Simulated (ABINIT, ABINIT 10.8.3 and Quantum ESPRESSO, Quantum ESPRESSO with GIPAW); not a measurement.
**Shieldings in CaO (Lime) in space group Fm-3m from a nuclear dipole's orbital moment**

Aim: the absolute shielding of each site of CaO (Lime) in space group Fm-3m by linear response (GIPAW) and by the converse method, at several levels, with their costs.

Program: ABINIT 10.8.3 and Quantum ESPRESSO with GIPAW. Level of theory: DFT, plane-wave PAW; levels as the steps name them. Results are calculated unless marked as measured.

## Step 1: The starting structure

Symmetry: Fm-3m, No. 225, cubic system. Conventional cell: a = 4.813 Å, b = 4.813 Å, c = 4.813 Å, α = 90.00°, β = 90.00°, γ = 90.00°. Nearest to Ca lie 6 O at 2.41 Å. Nearest to O lie 6 Ca at 2.41 Å. Farther neighbours and most contacts between anions are not listed.

Coordinates:

```cif
data_structure
_symmetry_space_group_name_H-M 'P 1'
_symmetry_Int_Tables_number 1
_cell_length_a 3.4033
_cell_length_b 3.4033
_cell_length_c 3.4033
_cell_angle_alpha 60.000
_cell_angle_beta 60.000
_cell_angle_gamma 60.000
_cell_volume 27.87
loop_
_atom_site_label
_atom_site_type_symbol
_atom_site_fract_x
_atom_site_fract_y
_atom_site_fract_z
_atom_site_occupancy
Ca1 Ca 0.00000 0.00000 0.00000 1
O2 O 0.50000 0.50000 0.50000 1
```

## Step 2: GIPAW: ground state

GIPAW goes first: it uses the crystal's symmetry and gives all sites in one run, so it is the cheaper road.

A patched development version of Quantum ESPRESSO; PAW files made with ld1.x from the pslibrary 1.0.0 recipes.

The input, scf.in:

```
&control
  calculation = 'scf'
  prefix = 'x'
  outdir = './tmp/'
  pseudo_dir = './'
/
&system
  ibrav = 0
  nat = 2
  ntyp = 2
  ecutwfc = 55
  ecutrho = 330
  nbnd = 10
/
&electrons
  conv_thr = 1.0d-10
  mixing_beta = 0.7
  electron_maxstep = 100
/
ATOMIC_SPECIES
  Ca 40.078 Ca.pbe-spn-kjpaw_psl.1.0.0-gipaw.UPF
  O 15.999 O.pbe-n-kjpaw_psl.1.0.0-gipaw.UPF
CELL_PARAMETERS angstrom
  0.00000000 2.40650000 2.40650000
  2.40650000 0.00000000 2.40650000
  2.40650000 2.40650000 0.00000000
ATOMIC_POSITIONS crystal
  Ca 0.00000000 0.00000000 0.00000000
  O 0.50000000 0.50000000 0.50000000
K_POINTS automatic
  6 6 6 0 0 0
```

Started as:

```console
$ mpirun -np 4 pw.x -nk 4 -in scf.in > scf.out
```

Numbers of over 12 decimals in the logs are rounded to 6 here.

Output:

```text
using ibrav=0 with symmetry is DISCOURAGED, use correct ibrav instead

     bravais-lattice index     =            0
     lattice parameter (alat)  =       6.4313  a.u.
     unit-cell volume          =     188.0980 (a.u.)^3
     number of atoms/cell      =            2
     number of atomic types    =            2
     number of electrons       =        16.00
     number of Kohn-Sham states=           10
     kinetic-energy cutoff     =      55.0000  Ry
     charge density cutoff     =     330.0000  Ry
     scf convergence threshold =      1.0E-10
     mixing beta               =       0.7000
     number of iterations used =            8  plain     mixing
     Exchange-correlation= SLA-PW-PBX-PBC
                           (   1   4   3   4   0   0   0)
[...]
Ca               10.00    40.07800     Ca( 1.00)
     O                 6.00    15.99900     O ( 1.00)

     48 Sym. Ops., with inversion, found
[...]
number of k points=    16
[...]
Dense  grid:    19027 G-vectors     FFT dimensions: (  40,  40,  40)

     Smooth grid:    10417 G-vectors     FFT dimensions: (  32,  32,  32)

     Check: negative core charge=   -0.000004

     Initial potential from superposition of free atoms

     starting charge      15.9951, renormalised to      16.0000
     Starting wfcs are   12 randomized atomic wfcs

     Self-consistent Calculation

     iteration #  1     ecut=    55.00 Ry     beta= 0.70
     Davidson diagonalization with overlap
     ethr =  1.00E-02,  avg # of iterations =  7.1

     total energy              =    -174.96440104 Ry
     estimated scf accuracy    <       0.72995282 Ry

     iteration #  2     ecut=    55.00 Ry     beta= 0.70
     Davidson diagonalization with overlap
     ethr =  4.56E-03,  avg # of iterations =  6.7

     total energy              =    -175.05665669 Ry
     estimated scf accuracy    <       2.42965498 Ry

     iteration #  3     ecut=    55.00 Ry     beta= 0.70
     Davidson diagonalization with overlap
     ethr =  4.56E-03,  avg # of iterations =  3.9

     total energy              =    -175.40435477 Ry
     estimated scf accuracy    <       0.06662199 Ry

[...]
c_bands: 1 eigenvalues not converged on the other pools
[...]
total energy              =    -175.47455389 Ry
[...]
iteration # 37     ecut=    55.00 Ry     beta= 0.70
     Davidson diagonalization with overlap
     ethr =  1.55E-12,  avg # of iterations =  2.0

     total energy              =    -175.47455389 Ry
     estimated scf accuracy    <          1.3E-10 Ry

     iteration # 38     ecut=    55.00 Ry     beta= 0.70
     Davidson diagonalization with overlap
     ethr =  8.07E-13,  avg # of iterations =  3.4

     The highest empty levels of an scf can be off by 1 eV or more

     End of self-consistent calculation
     [one-electron energies left out]

     highest occupied, lowest unoccupied level (ev):     7.7478   11.4037

!    total energy              =    -175.47455389 Ry
     total all-electron energy =     -1511.592457 Ry
     estimated scf accuracy    <          5.1E-11 Ry

     The total energy is the sum of the following terms:
     one-electron contribution =     -24.08812041 Ry
     hartree contribution      =      20.91247194 Ry
     xc contribution           =     -19.79192718 Ry
     ewald contribution        =     -82.93439277 Ry
     one-center paw contrib.   =     -69.57258547 Ry

     convergence has been achieved in  38 iterations
[...]
JOB DONE.
```

Wall time 11 s (4 MPI ranks of Arm Neoverse V1, shared host); peak memory 0.38 GiB; 41 s of CPU time.

## Step 3: GIPAW: response

The input, nmr.in:

```
&inputgipaw
  job = 'nmr'
  prefix = 'x'
  tmp_dir = './tmp/'
  restart_mode = 'from_scratch'
  verbosity = 'low'
  q_gipaw = 0.01
  spline_ps = .true.
  conv_threshold = 1.0d-14
  use_nmr_macroscopic_shape = .false.
  pawproj(1) = .true.
  pawproj(2) = .true.
/
```

Started as:

```console
$ mpirun -np 4 gipaw.x -in nmr.in > nmr.out
```

Output:

```text
[banner, memory and clock lines left out]
[a note of our patched build left out]

     Parallelizing q-star over 1 images

     IMPORTANT: XC functional enforced from input :
     Exchange-correlation= PBE
                           (   1   4   3   4   0   0   0)
     Any further DFT definition will be discarded
     Please, verify this is what you really want

     Check: negative core charge=   -0.000004
[...]
projs nearly linearly dependent: l=0  n1,n2= 1, 2  s=  0.99170024
[...]
alpha_pv=     75.3308 eV

     spline_ps is .false., expect some extrapolation errors

     q-space interpolation up to    66.00 Rydberg

     GIPAW job: nmr
     NMR macroscopic correction: no
[...]
Computing the magnetic susceptibility     isolve=0    ethr=  0.1000E-13
     Starting from scratch
     k-point #    1 of    16      pool #  1    cpu time:       0.6
     c_bands:  1 eigenvalues not converged
     c_bands:  1 eigenvalues not converged
[...]
c_bands:  1 eigenvalues not converged
     c_bands:  2 eigenvalues not converged
     c_bands:  1 eigenvalues not converged
     c_bands:  1 eigenvalues not converged
     c_bands:  1 eigenvalues not converged
     c_bands:  1 eigenvalues not converged
[...]
c_bands:  1 eigenvalues not converged
     c_bands:  1 eigenvalues not converged
     c_bands:  1 eigenvalues not converged
     c_bands:  1 eigenvalues not converged
     c_bands:  1 eigenvalues not converged
     c_bands:  1 eigenvalues not converged
[...]
End of magnetic susceptibility calculation

     f-sum rule (1st term):
           -16.0073         -0.0000         -0.0000
            -0.0000        -16.0073          0.0000
            -0.0000          0.0000        -16.0073

     f-sum rule (2nd term):
            -0.4475          0.0000         -0.0000
             0.0000         -0.4475         -0.0000
            -0.0000         -0.0000         -0.4475

     f-sum rule (should be   -16.4522):
           -16.4548          0.0000         -0.0000
             0.0000        -16.4548         -0.0000
            -0.0000          0.0000        -16.4548

[... susceptibilities left out ...]
     Contributions to the NMR chemical shifts: -------------------------------

     Macroscopic shape contribution in ppm:                    0.00
             0.0000          0.0000          0.0000
             0.0000          0.0000          0.0000
             0.0000          0.0000          0.0000

     Core contribution in ppm:

     Atom  1  Ca  pos: (  0.000000  0.000000  0.000000)  core sigma:        1265.05
     Atom  2  O   pos: (  0.707107  0.707107  0.707107)  core sigma:         271.07

     Bare contribution in ppm:

     Atom  1  Ca  pos: (  0.000000  0.000000  0.000000)  bare sigma:          73.04
[...]
Atom  2  O   pos: (  0.707107  0.707107  0.707107)  bare sigma:         -49.66
[...]
Diamagnetic contribution in ppm:

     Atom  1  Ca  pos: (  0.000000  0.000000  0.000000)  dia sigma:          -4.12
[...]
Atom  2  O   pos: (  0.707107  0.707107  0.707107)  dia sigma:          17.16
[...]
Paramagnetic contribution in ppm:

     Atom  1  Ca  pos: (  0.000000  0.000000  0.000000)  para sigma:        -626.89
[...]
Atom  2  O   pos: (  0.707107  0.707107  0.707107)  para sigma:        -164.54
[...]
Paramagnetic US occ-occ contribution in ppm:

     Atom  1  Ca  pos: (  0.000000  0.000000  0.000000)  para_oo sigma:          -2.25
[...]
Atom  2  O   pos: (  0.707107  0.707107  0.707107)  para_oo sigma:           2.14
[...]
Paramagnetic US L_R Q_R contribution in ppm:

     Atom  1  Ca  pos: (  0.000000  0.000000  0.000000)  para_lq sigma:         261.26
[...]
Atom  2  O   pos: (  0.707107  0.707107  0.707107)  para_lq sigma:        -228.00
[...]
Total NMR chemical shifts in ppm: ---------------------------------------
     (adopting the Simpson convention for anisotropy and asymmetry)-----------

     Atom  1  Ca  pos: (  0.000000  0.000000  0.000000)  Total sigma:         966.10
[...]
Ca      1    anisotropy:      0.00    eta:    0.0000
[...]
Atom  2  O   pos: (  0.707107  0.707107  0.707107)  Total sigma:        -151.83
[...]
O       2    anisotropy:      0.00    eta:    0.0000
[...]
```

Elapsed: 31 s, on 4 MPI ranks; peak memory 0.24 GiB; 2.1 min of CPU time.

(Part 1 of 3 ends here.)

[Banner, clock, file and dataset-listing lines were taken out of the logs.]

[Logs are printed without paths, hosts, clocks, repeated set-up lines and the standing remarks that a program may print on its own settings, such as how far it seeks lower states.]

[Hosts, paths, dates, database ids (printed as entryN), source tags and the programs' standing remarks are cut or masked in the printed files.]

[This study's Quantum ESPRESSO runs used a patched development version (8.0dev).]
